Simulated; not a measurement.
## Magnetic state of Ti2FeS4 (Heideite) from several starts

A self-consistent run ends on one state, which hangs on the start. Several orders of Ti2FeS4 (Heideite) are therefore started and their energies compared.

Main program and level: unnamed code; PBE with U = 4.5 eV on Fe d and U = 3 eV on Ti d; plane-wave spin-polarised DFT, collinear, PAW, self-consistent single point; PAW set soft_1.

The database entry behind the starting cell has ideal inner coordinates that were not refined, so it need not match the best structure at ambient conditions.

## (1) The structure

The structure is monoclinic, space group C2/m (No. 12). Conventional cell: a = 13.340 Å, b = 3.437 Å, c = 5.953 Å, α = 90.00°, β = 116.40°, γ = 90.00°. Nearest to Ti lie 6 S at 2.48 Å. Nearest to Fe lie 6 S at 2.48 to 2.49 Å. S has 3 Ti at 2.48 Å and 2 Fe at 2.48 Å nearest. S has 3 Ti at 2.48 Å and 1 Fe at 2.49 Å nearest. Farther neighbours and most contacts between anions are not listed.

## (2) Order 1, typed as ferro +++

The density is converged from the given moments; the state reached depends on that start.

All moments start parallel, the simplest order.

Contents of input.yaml:

```yaml
crystal:
  lattice:
    - [6.6697945058, -1.7185, 0.0]
    - [6.6697945058, 1.7185, 0.0]
    - [-2.6473131945, 0.0, 5.3319735418]
  atoms:
    - { symbol: Ti, position: [0.25, 0.25, 0.25], spin: 1.0 }
    - { symbol: Ti, position: [0.75, 0.75, 0.75], spin: 1.0 }
    - { symbol: Fe, position: [0.0, 0.0, 0.0], spin: 4.0 }
    - { symbol: S, position: [0.375, 0.375, 0.04167] }
    - { symbol: S, position: [0.625, 0.625, 0.95833] }
    - { symbol: S, position: [0.875, 0.875, 0.54167] }
    - { symbol: S, position: [0.125, 0.125, 0.45833] }
magnetization:
  spin_polarized: true
kpoints:
  mp_grid: { grid: [8, 8, 4] }
hamiltonian:
  xc: pbe
  hubbard:
    sites:
      - { species: Fe, l: d, u_eff: 4.5 }
      - { species: Ti, l: d, u_eff: 3.0 }
    projectors: ortho-atomic
  pseudopotentials: { kind: paw, paw: { folder: soft_1 } }
scf:
  occupations: { method: fermi_dirac, width: 0.05 }
checkpoint:
  write: ground.run
  compress: false
  write_wavefunctions: false
  write_every: 100000
output:
  write_density: true
  write_potential: true
  elf: true
  volumetric_format: npy
```

Command:

```sh
> dft run input.yaml --threads 4 --pin off --max-ram 15360MiB --backend cpu --events-out ev --progress --plain --runs-dir out
```

Numbers of over 12 decimals in the logs are rounded to 6 here.

Log:

```text
basis.fft_grid_basis auto: the FFT boxes are laid along the combinations [[1, -1, 0], [0, 1, 0], [0, 0, 1]] of the cell's own vectors, 3.437, 6.888 and 5.953 Å long. The dense box has 24×48×40 points. Along the cell's own vectors, as sized, it would have 48×48×40, 2.00 times as many. Of the 4 symmetry operations that the crystal satisfies within crystal.symmetry.tolerance (time reversal apart; of a slab, those that k [...]
Engine: dft, aarch64-unknown-linux-gnu
Pseudopotentials: kind: paw
Pseudopotential: Ti, paw, valence charge 12, recommended cutoff 420 eV (normal), soft_1/Ti.paw
Pseudopotential: Fe, paw, valence charge 16, recommended cutoff 420 eV (normal), soft_1/Fe.paw
Pseudopotential: S, paw, valence charge 6, recommended cutoff 420 eV (normal), soft_1/S.paw
Functional definition: PBE
  parameter kappa = 0.804
  parameter beta = 0.066725
  exchange = pbe_x(kappa = kappa, mu = beta*pi^2/3)
  correlation = pbe_c(beta = beta)
Crystal: 7 atoms, lattice volume = 122.231 Å³
Basis set: ecut = 420 eV, 2359 PW (Γ), FFT grids on a1−a2, a2, a3
Bands: 42, of which v1, the nominal top of the filled ones, is band 32 counted from 1 (31 counted from 0)
Symmetry: 4 space group operations
Space group: C2/m (ITA 12), of the structure as read, at distance tolerance 5.0e-5 Å
Magnetic group: BNS 12.58 (UNI 65), of the structure as read, at distance tolerance 5.0e-5 Å
k-points: 78 of 256
Non-local potential: Ti, projectors of the file, l = 0: 3, l = 1: 2, l = 2: 3, l = 3: 1
Non-local potential: Fe, projectors of the file, l = 0: 3, l = 1: 2, l = 2: 3, l = 3: 1
Non-local potential: S, projectors of the file, l = 0: 2, l = 1: 2, l = 2: 1
PAW form: soft (Blöchl's): semilocal exchange-correlation on the pseudo side does not see the compensation charge
PAW one-centre angular grid: Ti, 590 points (default); XC on 64 Gauss nodes
PAW one-centre angular grid: Fe, 590 points (default); XC on 64 Gauss nodes
PAW one-centre angular grid: S, 110 points (default); XC on 64 Gauss nodes
Initial density: superposition of atomic densities (chi_scale 0.1, normalization cell, long waves kept (reshape's long-wave potential 0.09 eV rms))
Starting moments: Σ|m| = 6 μB on 3 of 7 sites
Initial wavefunctions: pseudopotential atomic-orbital guess
Functional: x = pbe(κ = 0.804, μ = 0.219515), c = pbe(β = 0.066725)
SCF iter   1: F=—  HF=-13090.979855 eV  |F-HF|=—  |Δ(HF+E_count)|=         —  Δρ=6.73e-2 (↑5.37e-2 ↓6.73e-2)  dr2=4.48e1  dr2_m=7.51e-1  M=7.269 μB ∫|m|=7.671 μB  β_m=1.00  ethr=3.10e-3  ⟨swp⟩=8.8  Hψ=29552  notcnv=0
preconditioner: auto → Kerker (q_TF=auto, 2.449 Å⁻¹)  [metal: Δε(μ)=0.008 eV  Ē_g=7.047 eV  σ=0.050 eV  W_gap=0.04  n_scr=38 (ndim 8)  ℏωp=21.2 eV  f_vac=0.003  D(μ)=7.50/eV (n_scr^D=80)]
spin=Collinear: Kerker preconditioning applied to the charge; magnetization (m = ρ↑ − ρ↓) channel mixes plain (no charge-response kernel on spin).
SCF iter   2: F=—  HF=-13087.771653 eV  |F-HF|=—  |Δ(HF+E_count)|=    3.21e0  Δρ=2.37e-2 (↑2.37e-2 ↓2.35e-2)  dr2=7.36e0  dr2_m=2.23e-1  M=6.487 μB ∫|m|=6.811 μB  β_m=0.30  ethr=3.10e-3  ⟨swp⟩=3.6  Hψ=14994  notcnv=0  defer=254
SCF iter   3: F=—  HF=-13087.448085 eV  |F-HF|=—  |Δ(HF+E_count)|=   3.24e-1  Δρ=3.38e-2 (↑2.15e-2 ↓3.38e-2)  dr2=2.71e0  dr2_m=5.39e-1  M=6.002 μB ∫|m|=6.344 μB  β_m=0.30  ethr=3.10e-3  ⟨swp⟩=2.7  Hψ=9070  notcnv=0  defer=238
SCF iter   4: F=—  HF=-13087.599850 eV  |F-HF|=—  |Δ(HF+E_count)|=   1.52e-1  Δρ=2.83e-2 (↑2.83e-2 ↓1.54e-2)  dr2=2.97e0  dr2_m=1.00e-1  M=6.364 μB ∫|m|=6.739 μB  β_m=1.00  ethr=3.10e-3  ⟨swp⟩=2.9  Hψ=14245  notcnv=0  defer=199
SCF iter   5: F=—  HF=-13087.547131 eV  |F-HF|=—  |Δ(HF+E_count)|=   5.27e-2  Δρ=1.26e-2 (↑1.26e-2 ↓1.21e-2)  dr2=1.29e-1  dr2_m=1.43e-1  M=5.997 μB ∫|m|=6.341 μB  β_m=0.30  ethr=3.10e-3  ⟨swp⟩=2.7  Hψ=10785  notcnv=0  defer=202
SCF iter   6: F=—  HF=-13087.861482 eV  |F-HF|=—  |Δ(HF+E_count)|=   3.14e-1  Δρ=2.73e-2 (↑7.71e-3 ↓2.73e-2)  dr2=1.13e0  dr2_m=2.60e-1  M=5.655 μB ∫|m|=5.982 μB  β_m=0.30  ethr=2.01e-4  ⟨swp⟩=3.1  Hψ=14832  notcnv=0  defer=223
SCF iter   7: F=—  HF=-13087.969233 eV  |F-HF|=—  |Δ(HF+E_count)|=   1.08e-1  Δρ=9.07e-3 (↑5.35e-3 ↓9.07e-3)  dr2=4.86e-2  dr2_m=5.11e-2  M=5.993 μB ∫|m|=6.295 μB  β_m=0.30  ethr=2.01e-4  ⟨swp⟩=3.2  Hψ=14428  notcnv=0  defer=220
SCF iter   8: F=—  HF=-13088.071712 eV  |F-HF|=—  |Δ(HF+E_count)|=   1.02e-1  Δρ=6.03e-3 (↑6.03e-3 ↓5.15e-3)  dr2=1.88e-2  dr2_m=2.92e-2  M=5.999 μB ∫|m|=6.315 μB  β_m=0.30  ethr=7.59e-5  ⟨swp⟩=2.5  Hψ=11025  notcnv=0  defer=220
SCF iter   9: F=—  HF=-13088.143112 eV  |F-HF|=—  |Δ(HF+E_count)|=   7.14e-2  Δρ=5.37e-3 (↑3.48e-3 ↓5.37e-3)  dr2=1.45e-2  dr2_m=2.01e-2  M=5.997 μB ∫|m|=6.292 μB  β_m=0.30  ethr=2.93e-5  ⟨swp⟩=2.2  Hψ=12669  notcnv=0  defer=229
SCF iter  10: F=—  HF=-13088.182985 eV  |F-HF|=—  |Δ(HF+E_count)|=   3.99e-2  Δρ=3.48e-3 (↑3.25e-3 ↓3.48e-3)  dr2=3.87e-3  dr2_m=1.18e-2  M=5.999 μB ∫|m|=6.297 μB  β_m=0.30  ethr=2.26e-5  ⟨swp⟩=2.3  Hψ=11891  notcnv=0  defer=228
[...]
spin-set hold released at iteration 10 (site moments contracting): the magnetisation degrees of freedom join the quasi-Newton model from the next iteration; the mixer history was flushed
[...]
SCF 1 converged in 40 iterations: F = -13088.283938 eV  dr2 = 3.93e-8
  greatest PAW one-centre occupation: 1.002 electrons in one spin orbital (limit 2), on the Fe atom at site 2 (counted from 0), in its partial waves of l = 1
Following the negative reading down, search 1: the free energy F (with its fill's electron-count term) along its direction. At the converged state itself: F - F(close) = -2.510e-10 eV
  point 1 (+, 4.0e-4 eV away): F - F(close) = -2.188e-4 eV
  point 2 (+, 1.6e-3 eV away): F - F(close) = -8.813e-4 eV
  point 3 (+, 6.4e-3 eV away): F - F(close) = -3.568e-3 eV
  point 4 (+, 2.6e-2 eV away): F - F(close) = -1.392e-2 eV
  point 5 (+, 1.0e-1 eV away): F - F(close) = -4.794e-2 eV
  point 6 (+, 4.1e-1 eV away): F - F(close) = -1.261e-1 eV
  point 7 (+, 1.6e0 eV away): F - F(close) = -2.241e-1 eV
  point 8 (+, 6.6e0 eV away): F - F(close) = -9.058e-2 eV
  point 9 (-, 1.0e-1 eV away): F - F(close) = -4.632e-2 eV
  point 10 (-, 4.1e-1 eV away): F - F(close) = -1.752e-1 eV
  point 11 (-, 1.6e0 eV away): F - F(close) = -3.011e-1 eV
  point 12 (-, 6.6e0 eV away): F - F(close) = -1.802e-1 eV
Initial density: handed on by an earlier stage of this run
Starting moments: Σ|m| = 6 μB on 3 of 7 sites; this step starts from the density that it was given
Initial wavefunctions: those handed on with the density
[...]
preconditioner: auto → Resta (q_TF=auto, 2.449 Å⁻¹)  ε∞=8.3  [insulator: Δε(μ)=0.521 eV  Ē_g=7.852 eV  σ=0.050 eV  W_gap=0.99  n_scr=38 (ndim 8)  ℏωp=21.2 eV  f_vac=0.013  D(μ)=0.01/eV (n_scr^D=0)  ε∞_Penn≈8.3]
spin=Collinear: Resta preconditioning applied to the charge; magnetization (m = ρ↑ − ρ↓) channel mixes plain (no charge-response kernel on spin).
[...]
SCF 2 converged in 14 iterations: F = -13088.617502 eV  dr2 = 8.18e-8
The result is that of the SCF that stage 1 started: 0.33 eV lower in free energy than the state whose close was followed first; 40 iterations were spent on what was left
Symmetry: 2 space group operations
k-points: 78 of 256 (time reversal used)
Initial density: read from a saved state, or passed on in memory by an earlier SCF of this step, an earlier step, the calling program or the single point that the run made first
Initial wavefunctions: those read from a saved state, or passed on in memory by an earlier step or the calling program
[...]
preconditioner: auto → Resta (q_TF=auto, 2.449 Å⁻¹)  ε∞=8.2  [insulator: Δε(μ)=0.469 eV  Ē_g=7.924 eV  σ=0.050 eV  W_gap=0.98  n_scr=38 (ndim 8)  ℏωp=21.2 eV  f_vac=0.014  D(μ)=0.01/eV (n_scr^D=0)  ε∞_Penn≈8.2]
spin=Collinear: Resta preconditioning applied to the charge; magnetization (m = ρ↑ − ρ↓) channel mixes plain (no charge-response kernel on spin).
[...]
SCF iter   7: F=-13088.647249 eV  HF=-13088.647249 eV  |F-HF|=1.59e-8  |Δ(HF+E_count)|=   9.54e-7  Δρ=3.17e-6 (↑3.17e-6 ↓2.35e-6)  dr2=2.64e-8  dr2_m=3.50e-9  M=6.000 μB ∫|m|=6.100 μB  ethr=1.56e-10  ⟨swp⟩=3.6  Hψ=23211  notcnv=0
SCF iter   8: F=-13088.647249 eV  HF=-13088.647249 eV  |F-HF|=1.59e-8  |Δ(HF+E_count)|=  8.91e-11  Δρ=3.15e-6 (↑3.15e-6 ↓2.35e-6)  dr2=2.62e-8  dr2_m=3.48e-9  M=6.000 μB ∫|m|=6.100 μB  ethr=4.12e-11  ⟨swp⟩=1.5  Hψ=24628  notcnv=0
SCF 3 converged in 8 iterations: F = -13088.647249 eV  dr2 = 2.62e-8
iter 1 solved again at ethr=4.12e-11 eV; its pass at ethr=3.10e-3 eV (dr2=2.64e-8 eV) is discarded
SCF iter   1: F=—  HF=-13088.647249 eV  |F-HF|=—  |Δ(HF+E_count)|=         —  Δρ=3.16e-6 (↑3.16e-6 ↓2.35e-6)  dr2=2.64e-8  dr2_m=3.48e-9  M=6.000 μB ∫|m|=6.100 μB  β_m=0.30  ethr=4.12e-11  ⟨swp⟩=2.3  Hψ=26229  notcnv=0
preconditioner: auto → Resta (q_TF=auto, 2.449 Å⁻¹)  ε∞=8.2  [insulator: Δε(μ)=0.492 eV  Ē_g=7.926 eV  σ=0.050 eV  W_gap=0.99  n_scr=38 (ndim 8)  ℏωp=21.2 eV  f_vac=0.013  D(μ)=0.01/eV (n_scr^D=0)  ε∞_Penn≈8.2]
spin=Collinear: Resta preconditioning applied to the charge; magnetization (m = ρ↑ − ρ↓) channel mixes plain (no charge-response kernel on spin).
SCF iter   2: F=-13088.647249 eV  HF=-13088.647249 eV  |F-HF|=6.18e-11  |Δ(HF+E_count)|=  3.24e-10  Δρ=2.38e-6 (↑2.38e-6 ↓1.55e-6)  dr2=7.96e-9  dr2_m=2.51e-9  M=6.000 μB ∫|m|=6.100 μB  ethr=4.12e-11  ⟨swp⟩=2.0  Hψ=11955  notcnv=0
SCF 4 converged in 2 iterations: F = -13088.647249 eV  dr2 = 7.96e-9
iter 1 solved again at ethr=1.23e-11 eV; its pass at ethr=1.56e-6 eV (dr2=7.86e-9 eV) is discarded
SCF iter   1: F=—  HF=-13088.647249 eV  |F-HF|=—  |Δ(HF+E_count)|=         —  Δρ=2.38e-6 (↑2.38e-6 ↓1.54e-6)  dr2=7.73e-9  dr2_m=2.51e-9  M=6.000 μB ∫|m|=6.100 μB  ethr=1.23e-11  ⟨swp⟩=1.0  Hψ=32633  notcnv=0
spin=Collinear: Resta preconditioning applied to the charge; magnetization (m = ρ↑ − ρ↓) channel mixes plain (no charge-response kernel on spin).
SCF iter   2: F=—  HF=-13088.647251 eV  |F-HF|=—  |Δ(HF+E_count)|=   2.59e-6  Δρ=4.70e-5 (↑4.70e-5 ↓4.59e-5)  dr2=1.43e-5  dr2_m=1.70e-7  M=6.000 μB ∫|m|=6.100 μB  ethr=1.56e-6  ⟨swp⟩=3.8  Hψ=30599  notcnv=0
SCF iter   3: F=—  HF=-13088.647249 eV  |F-HF|=—  |Δ(HF+E_count)|=   2.55e-6  Δρ=4.05e-6 (↑4.05e-6 ↓3.63e-6)  dr2=1.02e-7  dr2_m=3.39e-9  M=6.000 μB ∫|m|=6.100 μB  ethr=2.63e-8  ⟨swp⟩=2.9  Hψ=18086  notcnv=0
SCF iter   4: F=-13088.647249 eV  HF=-13088.647249 eV  |F-HF|=7.28e-10  |Δ(HF+E_count)|=   4.79e-8  Δρ=5.33e-7 (↑5.33e-7 ↓3.64e-7)  dr2=1.04e-9  dr2_m=5.06e-11  M=6.000 μB ∫|m|=6.100 μB  ethr=1.56e-10  ⟨swp⟩=1.5  Hψ=14811  notcnv=0
an SCF along what the orbitals of the run's state read of its open shells (or to have them read: on a GPU, or by another smearing), with 2 of the crystal's symmetry operations given up, reached no lower state that the run goes on to. This is no proof of a minimum
SCF converged after 2 iterations
Stability not told: the SCF's own minimisation came to no verdict on its close; the lowest value that the minimisation read is 4.6e-2 (residual 3.9e-3): no lower mode is shown, and none is ruled out
Magnetization: 5.9997 μB (34.9998 up, 29.0002 down)
Absolute magnetization: 6.1010 μB (∫|ρ↑−ρ↓|, with the PAW one-centre terms)
Spin contamination: 0.0438 ħ² per cell (⟨S²⟩ above its minimum at these occupations)
Per-site moments (μB) at R_I (Å): [(0.853697, 1.023607), (0.853697, 1.023607), (3.489473, 1.024051), (0.034247, 1.023607), (0.034247, 1.023607), (0.012207, 1.023607), (0.012207, 1.023607)]
Free energy (F): -13088.647249 eV
Harris-Foulkes:  -13088.647249 eV  (|F-HF|=6.18e-11)
Internal energy: -13088.647089 eV  (E = F + TS)
E sigma→0 (E₀):  -13088.647169 eV
Entropy (-TS):   -0.000160 eV (-0.023 meV/atom)
Fermi energy:    10.202627 eV
--- Per-component energies (eV) ---
  E_band       = -727.309425
  E_kinetic    = 1311.461934
  E_local      = -6075.087511  (includes V_loc(G=0)·N_el)
  E_nonlocal   = 556.029897
  E_hartree    = 2484.247220
  E_xc         = -699.565425
  E_vxc        = -764.980459  (∫ρ·V_xc dr)
  E_hubbard    = 5.075853  (on-site DFT+U / exact-exchange correction)
  E_vhub       = -12.034033  (the Hubbard potential's part of the band-sum identity)
  E_paw        = -5902.000924  (= ΣΔE_a)
  E_vpaw       = -711.193204  (= ΣTr[D̂ρ^β])
  E_aug_tail   = -0.001179  (compensation charges beyond the density's cutoff)
  E_ewald      = -4768.806955
  E_smearing   = -0.000160  (= −TS)
  E_closure    = 0.000000  (closes the sum)
  Σ components = -13088.647249   (vs F -13088.647249, Δ=0.00e0)
--- Band table (eV; the first three rows and the last of 156) ---
  k-point 0 ↑: bands = [... 28 lower, 8.2834, 8.4523, 8.5172, 8.7493, 8.9431, 9.2621, 9.3038, 10.4810, ... 6 higher]
  k-point 1 ↑: bands = [... 28 lower, 7.4732, 8.0890, 8.3588, 8.4644, 8.6474, 9.0834, 9.3303, 10.8394, ... 6 higher]
  k-point 2 ↑: bands = [... 28 lower, 7.1351, 7.6033, 7.9399, 8.2187, 8.3221, 9.0253, 9.2448, 11.1352, ... 6 higher]
  k-point 77 ↓: bands = [... 28 lower, 8.7516, 10.9747, 11.1392, 11.1944, 11.7637, 12.2736, 12.3278, 12.4488, ... 6 higher]
Occupation matrices written to <dir>
```

The job ended after 6.3 min (4 threads of Arm Neoverse V1, shared host; peak memory 2.5 GiB).

The column dr2 measures how far the density is from self-consistency, as an energy; F and HF (Harris–Foulkes) agree once it is small.

Site moment by atom:

| atom | site moment (μB) |
| --- | --- |
| Ti1 | 0.85 |
| Ti2 | 0.85 |
| Fe3 | 3.49 |
| S4 | 0.03 |
| S5 | 0.03 |
| S6 | 0.01 |
| S7 | 0.01 |

The run ends ferromagnetic, with moments up to 3.49 μB.

Spin density in the ac plane of the conventional cell at fractional y = 0.000, with atoms of Ti and Fe and S within 0.2 Å of it.

Values in e/Å³, 9 rows by 16 columns, each cell a mean:
```
1.6 0.0 0.0 0.0 0.0 0.0 0.0 0.0 0.0 0.0 0.0 0.0 0.2 0.0 0.0 1.7
0.1 0.0 0.0 0.0 0.0 0.0 0.0 0.0 0.0 0.0 0.0 0.1 0.5 0.0 0.0 0.1
0.0 0.0 0.0 0.0 0.0 0.0 0.0 0.0 0.0 0.0 0.0 0.3 0.3 0.0 0.0 0.0
0.0 0.0 0.0 0.0 0.0 0.0 0.0 0.0 0.0 0.0 0.0 0.2 0.1 0.0 0.0 0.0
0.0 0.0 0.0 0.0 0.0 0.0 0.0 0.0 0.0 0.0 0.0 0.0 0.0 0.0 0.0 0.0
0.0 0.0 0.0 0.0 0.4 0.0 0.0 0.0 0.0 0.0 0.0 0.0 0.0 0.0 0.0 0.0
0.0 0.0 0.0 0.3 0.5 0.0 0.0 0.0 0.0 0.0 0.0 0.0 0.0 0.0 0.0 0.0
0.4 0.0 0.0 0.3 0.2 0.0 0.0 0.0 0.0 0.0 0.0 0.0 0.0 0.0 0.0 0.1
3.1 0.0 0.0 0.1 0.0 0.0 0.0 0.0 0.0 0.0 0.0 0.0 0.0 0.0 0.0 1.4
```
Columns run along a (13.3 Å), rows up along c (6.0 Å), edges of the conventional cell, whose origin can differ from the input's. Atoms in or near the plane, at fractional coordinates: Ti at (0.25, 0.25), Ti at (0.75, 0.75), Fe at (0.00, 0.00), S at (0.38, 0.04), S at (0.63, 0.96), S at (0.88, 0.54), S at (0.12, 0.46).

Valence density in the ac plane of the conventional cell at fractional y = 0.000, with atoms of Ti and Fe and S within 0.2 Å of it. It is the smooth field of the valence electrons, not physical close to the nuclei.

Values in e/Å³, 9 rows by 16 columns, each cell a mean:
```
 6  0  0  0  0  1  1  0  0  1  1  0  1  0  0  8
 0  0  0  0  0  0  0  0  0  1  1  2  6  0  0  1
 0  0  0  0  0  0  0  0  0  0  0  5  5  0  1  0
 0  0  1  0  0  0  0  0  0  0  0  1  1  1  1  0
 0  1  1  1  0  0  0  0  0  0  0  0  0  1  1  0
 0  1  1  1  2  0  0  0  0  0  0  0  0  1  0  0
 0  1  0  5  7  0  0  0  0  0  0  0  0  0  0  0
 1  0  0  3  2  1  1  0  0  0  0  0  0  0  0  0
14  1  0  0  0  1  1  0  0  1  1  1  0  0  0  6
```
Columns run along a (13.3 Å), rows up along c (6.0 Å), edges of the conventional cell, whose origin can differ from the input's. Atoms in or near the plane, at fractional coordinates: Ti at (0.25, 0.25), Ti at (0.75, 0.75), Fe at (0.00, 0.00), S at (0.38, 0.04), S at (0.63, 0.96), S at (0.88, 0.54), S at (0.12, 0.46).

ELF in the ac plane of the conventional cell at fractional y = 0.000, with atoms of Ti and Fe and S within 0.2 Å of it. It is the smooth field of the valence electrons, not physical close to the nuclei.

Ten even steps from '0' (0.01) to '9' (0.88), each cell a mean:
```
84211111136886687412696116862121112358
31111000136899874113897469723651012234
10000000125787531014899997347872022111
10000011122442100003799973477772256543
20002455421100000001466421587753799996
20147888631000000000111000477437977997
11589888741001100000000000242268513896
04895258741111110000000111111587205983
27961168621111100000000111113687569951
49973587336510000000000000013688998510
58998973478720123310000000012467763101
46888634777722678741000001221233210001
12333215877537999962000245652110000001
22211114774379889962013689874100000001
65422102432685238851147888985100011124
97422111115872048731378425874111111247
```
Columns run along a (13.3 Å), rows up along c (6.0 Å), edges of the conventional cell, whose origin can differ from the input's. Atoms in or near the plane, at fractional coordinates: Ti at (0.25, 0.25), Ti at (0.75, 0.75), Fe at (0.00, 0.00), S at (0.38, 0.04), S at (0.63, 0.96), S at (0.88, 0.54), S at (0.12, 0.46).

(Part 1 of 3 ends here.)

[Logs and program files are shortened in this print: banners, set-up blocks, solver, clock and traceback lines can be left out without a mark of their own.]

[Logs are printed without paths, hosts, clocks, repeated set-up lines and the standing remarks that a program may print on its own settings, such as how far it seeks lower states.]

[Hosts, paths, dates, database ids (printed as entryN), source tags and the programs' standing remarks are cut or masked in the printed files.]

[Where a cell is said to come from a database of computed structures, the database is the Materials Project.]
